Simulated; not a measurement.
## From LDA to G0W0: In2S3 (Imm2)

Aim: the quasiparticle gap of In2S3 (Imm2), starting from LDA.

Calculated with an electronic-structure code; LDA, then G0W0 on it, plane waves, PAW.

## (1) Set-up

Symmetry: Imm2, No. 44, orthorhombic system. Conventional cell: a = 3.969 Å, b = 12.086 Å, c = 5.585 Å, α = 90.00°, β = 90.00°, γ = 90.00°. Nearest to In lie 4 S at 2.39 to 2.52 Å. S has 3 In at 2.51 to 2.52 Å nearest. Nearest to S lie 2 In at 2.39 Å. Farther neighbours and most contacts between anions are not listed.

The cell and positions are those that the Materials Project relaxed with its own functionals (PBE, PBE+U or r2SCAN), kept fixed.

The logs state that the PAW files were generated under PBE.

## (2) Bands along the symmetry lines

Levels along a band path and on the mesh show where this functional puts the band edges.

This step: DFT, LDA, plane waves, PAW; PAW set soft_1.

Contents of input.yaml:

```yaml
crystal:
  lattice:
    - [-1.984383, 6.04316297, 2.79250246]
    - [1.984383, -6.04316297, 2.79250246]
    - [1.984383, 6.04316297, -2.79250246]
  atoms:
    - { symbol: In, position: [0.8347406, 0.99162093, 0.84311967] }
    - { symbol: In, position: [0.14850126, 0.99162093, 0.15688033] }
    - { symbol: S, position: [0.10597994, 0.76854349, 0.33743646] }
    - { symbol: S, position: [0.43110704, 0.76854349, 0.66256354] }
    - { symbol: S, position: [0.72967216, 0.72967216, 0.0] }
kpoints:
  mp_grid: { grid: [8, 8, 8] }
  band_path:
    path:
      - [[0.0, 0.0, 0.0], [0.5, -0.5, 0.5], [0.27695643, -0.27695643, 0.72304357]]
      - [[-0.27695643, 0.27695643, 0.27695643], [0.0, 0.0, 0.0], [0.30338245, 0.30338245, -0.30338245]]
      - [[0.69661755, -0.30338245, 0.30338245], [0.5, -0.5, 0.5]]
      - [[0.0, 0.0, 0.0], [0.0, 0.5, 0.0], [0.25, 0.25, 0.25], [0.5, 0.0, 0.0], [0.0, 0.0, 0.0], [0.0, 0.0, 0.5], [0.25, 0.25, 0.25]]
    npoints: 10
hamiltonian:
  xc: lda
  pseudopotentials: { kind: paw, paw: { folder: soft_1 }, xc_functional: pbe }
scf:
  occupations: { method: fermi_dirac, width: 0.02 }
  n_extra_bands: 5
output:
  eigenvalues: true
  write_density: true
  write_potential: true
  elf: true
  volumetric_format: npy
```

Command:

```console
dft run input.yaml --threads 2 --pin off --max-ram 73728MiB --backend cuda --events-out ev --progress --plain --runs-dir out --devices 1 --max-vram 13GiB
```

Numbers of over 12 decimals in the logs are rounded to 6 here.

Output:

```text
basis.fft_grid_basis auto: the FFT boxes are laid along the combinations [[1, 1, 0], [0, 1, 0], [0, 1, 1]] of the cell's own vectors, 5.585, 6.947 and 3.969 Å long. The dense box has 40×48×27 points. Along the cell's own vectors, as sized, it would have 48×48×48, 2.13 times as many. Of the 4 symmetry operations that the crystal satisfies within crystal.symmetry.tolerance (time reversal apart; of a slab, those that ke [...]
scf.n_extra_bands = 5 over 22 filled bands (N_el = 44.0): the run solves 27 bands
GPUs: using 1 of 1 available (devices: 1).
Engine: dft, x86_64-unknown-linux-gnu
Pseudopotentials: kind: paw
Pseudopotential: In, paw, valence charge 13, recommended cutoff 420 eV (normal), soft_1/In.paw
Pseudopotential: S, paw, valence charge 6, recommended cutoff 420 eV (normal), soft_1/S.paw
Functional definition: SPW92
  exchange = slater_x
  correlation = pw_c
device memory: the entry about to start is reckoned to put 2.0 GiB on a device that reports 72.0 GiB free (of which the cap on the GPU budget leaves the run 13.0 GiB)
GPU FFT provider: cuFFT
GPU libraries: cuBLAS 13.8.2, cuFFT 12.4.0, cuSOLVER 12.3.4
Crystal: 5 atoms, lattice volume = 133.950 Å³
Basis set: ecut = 420 eV, 2627 PW (Γ), FFT grids on a1+a2, a2, a2+a3
Bands: 27, of which v1, the nominal top of the filled ones, is band 22 counted from 1 (21 counted from 0)
Symmetry: 4 space group operations
Space group: Imm2 (ITA 44), of the structure as read, at distance tolerance 5.1e-5 Å
k-points: 95 of 512 (time reversal used)
Non-local potential: In, projectors of the file, l = 0: 2, l = 1: 2, l = 2: 2, l = 3: 1
Non-local potential: S, projectors of the file, l = 0: 2, l = 1: 2, l = 2: 1
PAW form: soft (Blöchl's): semilocal exchange-correlation on the pseudo side does not see the compensation charge
PAW frozen core: In, regenerated for the run's functional, and the local potential with it (the file was generated under x = pbe(κ = 0.804, μ = 0.219515), c = pbe(β = 0.066725))
PAW frozen core: S, regenerated for the run's functional, and the local potential with it (the file was generated under x = pbe(κ = 0.804, μ = 0.219515), c = pbe(β = 0.066725))
PAW one-centre angular grid: In, 590 points (default); XC on 64 Gauss nodes
PAW one-centre angular grid: S, 110 points (default); XC on 64 Gauss nodes
Initial density: superposition of atomic densities (chi_scale 0.1, normalization cell, long waves kept (reshape's long-wave potential 0.05 eV rms))
Initial wavefunctions: pseudopotential atomic-orbital guess
GPU buffer pool allocated for 51840 grid points (all kernels)
GPU transforms: local potential and band sums: pruned to the plane-wave sphere, on 40×48×27
Functional: x = slater, c = lda
SCF iter   1: F=—  HF=-13525.877394 eV  |F-HF|=—  |Δ(HF+E_count)|=         —  Δρ=2.79e-2  dr2=1.13e0  ethr=3.10e-3  ⟨swp⟩=7.9  Hψ=13417  notcnv=0
preconditioner: auto → Resta (q_TF=auto, 2.266 Å⁻¹)  ε∞=3.6  [insulator: Δε(μ)=1.061 eV  Ē_g=13.120 eV  σ=0.020 eV  W_gap=1.00  n_scr=34 (ndim 8)  ℏωp=21.3 eV  f_vac=0.000  D(μ)=0.00/eV (n_scr^D=0)  ε∞_Penn≈3.6]
SCF iter   2: F=—  HF=-13525.582074 eV  |F-HF|=—  |Δ(HF+E_count)|=   2.95e-1  Δρ=1.46e-2  dr2=2.97e-1  ethr=2.56e-3  ⟨swp⟩=2.0  Hψ=3617  notcnv=0  defer=65
SCF iter   3: F=—  HF=-13525.492388 eV  |F-HF|=—  |Δ(HF+E_count)|=   8.97e-2  Δρ=2.64e-3  dr2=1.78e-2  ethr=6.74e-4  ⟨swp⟩=2.5  Hψ=3776  notcnv=0  defer=94
SCF iter   4: F=—  HF=-13525.489562 eV  |F-HF|=—  |Δ(HF+E_count)|=   2.83e-3  Δρ=9.69e-4  dr2=1.84e-3  ethr=4.05e-5  ⟨swp⟩=2.9  Hψ=3991  notcnv=0  defer=94
SCF iter   5: F=—  HF=-13525.489805 eV  |F-HF|=—  |Δ(HF+E_count)|=   2.43e-4  Δρ=3.85e-4  dr2=3.01e-4  ethr=4.18e-6  ⟨swp⟩=3.0  Hψ=4618  notcnv=0  defer=94
SCF iter   6: F=—  HF=-13525.489683 eV  |F-HF|=—  |Δ(HF+E_count)|=   1.22e-4  Δρ=1.06e-4  dr2=2.41e-5  ethr=6.84e-7  ⟨swp⟩=2.3  Hψ=3713  notcnv=0  defer=94
SCF iter   7: F=—  HF=-13525.489797 eV  |F-HF|=—  |Δ(HF+E_count)|=   1.14e-4  Δρ=3.13e-5  dr2=1.76e-6  ethr=5.49e-8  ⟨swp⟩=2.0  Hψ=3539  notcnv=0  defer=94
SCF iter   8: F=—  HF=-13525.489797 eV  |F-HF|=—  |Δ(HF+E_count)|=   2.33e-7  Δρ=9.77e-6  dr2=2.20e-7  ethr=3.99e-9  ⟨swp⟩=2.0  Hψ=4535  notcnv=0  defer=94
SCF iter   9: F=-13525.489797 eV  HF=-13525.489797 eV  |F-HF|=1.72e-8  |Δ(HF+E_count)|=   1.76e-8  Δρ=3.72e-6  dr2=2.85e-8  ethr=2.27e-10  ⟨swp⟩=10.6  Hψ=8691  notcnv=0
SCF 1 converged in 9 iterations: F = -13525.489797 eV  dr2 = 2.85e-8
  greatest PAW one-centre occupation: 0.984 electrons in one spin orbital (limit 2), on the In atom at site 1 (counted from 0), in its partial waves of l = 2
device memory: the entry about to start is reckoned to put 1.3 GiB on a device that reports 69.1 GiB free (of which the cap on the GPU budget leaves the run 13.0 GiB)
NSCF: frozen V_eff on 114 k-points
SCF converged after 9 iterations
Free energy (F): -13525.489797 eV
Harris-Foulkes:  -13525.489797 eV  (|F-HF|=1.72e-8)
Internal energy: -13525.489797 eV  (E = F + TS)
E sigma→0 (E₀):  -13525.489797 eV
Fermi energy:    5.356485 eV
--- Per-component energies (eV) ---
  E_band       = -189.120202
  E_kinetic    = 754.019554
  E_local      = -3281.623169  (includes V_loc(G=0)·N_el)
  E_nonlocal   = 768.662791
  E_hartree    = 1293.488036
  E_xc         = -544.879623
  E_vxc        = -425.307220  (∫ρ·V_xc dr)
  E_paw        = -9872.056650  (= ΣΔE_a)
  E_vpaw       = -591.847394  (= ΣTr[D̂ρ^β])
  E_aug_tail   = 0.000160  (compensation charges beyond the density's cutoff)
  E_ewald      = -2644.129559
  E_core_change = 1.028662  (= ΣΔE_core)
  E_smearing   = -0.000000  (= −TS)
  E_closure    = -0.000000  (closes the sum)
  Σ components = -13525.489797   (vs F -13525.489797, Δ=0.00e0)
--- Band table (eV; the first three rows and the last of 95) ---
  k-point 0: bands = [... 18 lower, 3.1892, 4.1632, 4.2477, 4.9619, 5.6521, 7.7774, 9.1356, 9.4170, ... 1 higher]
  k-point 1: bands = [... 18 lower, 2.8115, 4.0514, 4.0814, 4.5614, 6.3098, 8.2796, 9.1723, 9.4787, ... 1 higher]
  k-point 2: bands = [... 18 lower, 2.5415, 3.6230, 3.7324, 4.1201, 7.1467, 8.5007, 8.7570, 9.1598, ... 1 higher]
  k-point 94: bands = [... 18 lower, 3.2241, 3.2309, 3.4044, 5.0318, 6.9458, 7.2828, 7.3436, 9.4700, ... 1 higher]
```

Wall time 13 s (1 × NVIDIA H100 80GB HBM3 (shared by 6 runs) with 2 threads of AMD EPYC 7R13 (Zen 3), shared host); peak memory 1 GiB.

Numbers from this step:

| Quantity | Value |
| --- | --- |
| filled bands | 22 |
| gap | 0.6203 eV |
| valence top at | X |
| conduction bottom at | Γ |
| least direct gap | 0.6902 eV |

Over mesh and path the gap is 0.620 eV, from k = (0.500, -0.500, 0.500) to k = Γ. The least direct gap found is 0.690 eV, at k = Γ.

Electronic bands along the path, in eV, zero at the top of the highest nominally filled band:

```csv
point,band 19,band 20,band 21,band 22,band 23,band 24,band 25,band 26
Γ,-1.84,-0.87,-0.78,-0.07,0.62,2.75,4.10,4.39
halfway,-1.72,-1.67,-1.08,-0.04,1.32,2.55,3.18,4.74
X,-1.81,-1.80,-1.63,0.00,1.91,2.25,2.31,4.44
halfway,-2.30,-1.83,-1.75,-0.63,2.45,2.55,3.38,3.46
F0,-2.28,-2.07,-1.57,-1.39,2.51,2.77,2.79,3.03
jump to Σ0,-2.28,-2.07,-1.57,-1.39,2.51,2.77,2.79,3.03
halfway,-2.57,-1.50,-1.18,-1.03,2.14,3.51,3.80,3.96
Γ,-1.84,-0.87,-0.78,-0.07,0.62,2.75,4.10,4.39
halfway,-1.96,-1.82,-1.28,-0.21,1.80,2.39,3.84,4.61
Λ0,-1.94,-1.47,-1.25,-0.17,1.51,2.12,3.07,5.06
jump to G0,-1.94,-1.47,-1.25,-0.17,1.51,2.12,3.07,5.06
halfway,-1.71,-1.59,-1.38,-0.05,1.64,2.14,2.54,4.62
X,-1.81,-1.80,-1.63,0.00,1.91,2.25,2.31,4.44
jump to Γ,-1.84,-0.87,-0.78,-0.07,0.62,2.75,4.10,4.39
halfway,-2.47,-1.53,-1.18,-0.61,1.93,3.01,4.00,4.57
R,-2.80,-1.64,-1.42,-0.84,1.90,3.12,4.40,4.70
halfway,-2.58,-1.73,-1.46,-0.86,2.05,3.04,4.41,4.72
W,-2.28,-2.01,-1.44,-0.87,2.24,2.92,4.39,4.83
halfway,-2.04,-1.79,-1.43,-0.64,2.53,2.80,4.53,4.75
S,-2.10,-1.69,-1.39,-0.22,1.66,2.31,3.63,4.69
halfway,-1.89,-1.85,-1.08,-0.17,1.59,2.46,3.79,4.57
Γ,-1.84,-0.87,-0.78,-0.07,0.62,2.75,4.10,4.39
halfway,-2.49,-1.41,-1.30,-0.91,2.11,3.47,3.73,4.13
T,-2.14,-2.02,-1.81,-1.42,2.51,2.52,3.01,3.73
halfway,-2.28,-2.02,-1.60,-1.15,2.54,2.72,3.27,4.13
W,-2.28,-2.01,-1.44,-0.87,2.24,2.92,4.39,4.83
```

Electrostatic potential energy in the bc plane of the conventional cell at fractional x = 0.000, with atoms of In and S within 0.2 Å of it. With pseudopotentials it is smooth inside the atoms' cores, unlike the true potential.

Values in eV, 8 rows by 16 columns, each cell a mean:
```
  1 -13 -32 -21   0  -9   4  11  11   7  -8  -2 -14 -32 -20   1
-29  -2  -5   1 -15 -32 -15  10  10  -5 -32 -24   2  -5  -1 -24
-30   1   8   8  -6 -27  -6   9  10   0 -27 -13   8   8   5 -25
  1   9  10  10   8   5   7  10  10   8   5   7  10  10   9   3
 10  10  10  10   9   8   9  10  11  10   8   9   9  10  10  10
 10   9   8   8   9   9  10  11  11  10   9   9   8   8   9  10
  8   3  -9  -1   8  10  11  11  11  11  10   8   2  -9   0   8
  7 -14 -33 -22   5   9  11  11  11  11   9   7 -15 -33 -21   5
```
Columns run along b (12.1 Å; values clipped at the 3rd and 97th percentile), rows up along c (5.6 Å), edges of the conventional cell, whose origin can differ from the input's. Atoms in or near the plane, at fractional coordinates: In at (0.84, 0.99), In at (0.16, 0.99), S at (0.34, 0.77), S at (0.66, 0.77), S at (0.00, 0.73).

ELF in the bc plane of the conventional cell at fractional x = 0.000, with atoms of In and S within 0.2 Å of it. It is the smooth field of the valence electrons, not physical close to the nuclei.

Values, 8 rows by 16 columns, each cell a mean:
```
0.61 0.28 0.08 0.19 0.61 0.83 0.81 0.24 0.14 0.73 0.84 0.71 0.24 0.08 0.21 0.56
0.48 0.57 0.22 0.35 0.73 0.29 0.83 0.43 0.26 0.85 0.36 0.66 0.46 0.21 0.47 0.57
0.50 0.63 0.14 0.34 0.74 0.56 0.72 0.29 0.16 0.69 0.58 0.72 0.46 0.12 0.52 0.61
0.81 0.40 0.04 0.11 0.47 0.59 0.35 0.07 0.03 0.27 0.57 0.53 0.18 0.03 0.27 0.76
0.24 0.05 0.02 0.02 0.08 0.13 0.06 0.03 0.02 0.04 0.12 0.10 0.03 0.02 0.03 0.19
0.02 0.05 0.09 0.07 0.03 0.02 0.02 0.04 0.04 0.03 0.02 0.02 0.06 0.09 0.06 0.02
0.07 0.17 0.20 0.19 0.08 0.02 0.02 0.03 0.03 0.02 0.02 0.06 0.17 0.20 0.19 0.09
0.24 0.21 0.06 0.18 0.24 0.37 0.21 0.03 0.02 0.16 0.37 0.26 0.20 0.06 0.19 0.24
```
Columns run along b (12.1 Å), rows up along c (5.6 Å), edges of the conventional cell, whose origin can differ from the input's. Atoms in or near the plane, at fractional coordinates: In at (0.84, 0.99), In at (0.16, 0.99), S at (0.34, 0.77), S at (0.66, 0.77), S at (0.00, 0.73).

(Continued in part 2 of 2.)

[Paths, hosts, dates, memory and timing lines, banners, echoed tables and standing remarks are left out of the program output.]

[Logs are printed without paths, hosts, clocks, repeated set-up lines and the standing remarks that a program may print on its own settings, such as how far it seeks lower states.]

[Runs of the session that timed out or met a known fault of the program may be left out.]

[Cells called generated may have been cut or substituted from an entry of the Crystallography Open Database or the Materials Project.]

[Hosts, paths, dates, database ids (printed as entryN), source tags and the programs' standing remarks are cut or masked in the printed files.]

[Where an RPA ε∞ is given, it is that of the G0W0 mesh and is not shown converged in it. Names of k-points follow the symmetry that the program found, which can be lower than the space group named. Band edges on a path are those of the sampled points; other points can move an edge, and change direct to indirect where valleys lie close.]

[Hybrid gaps are those of their k-mesh and are not shown converged in it.]
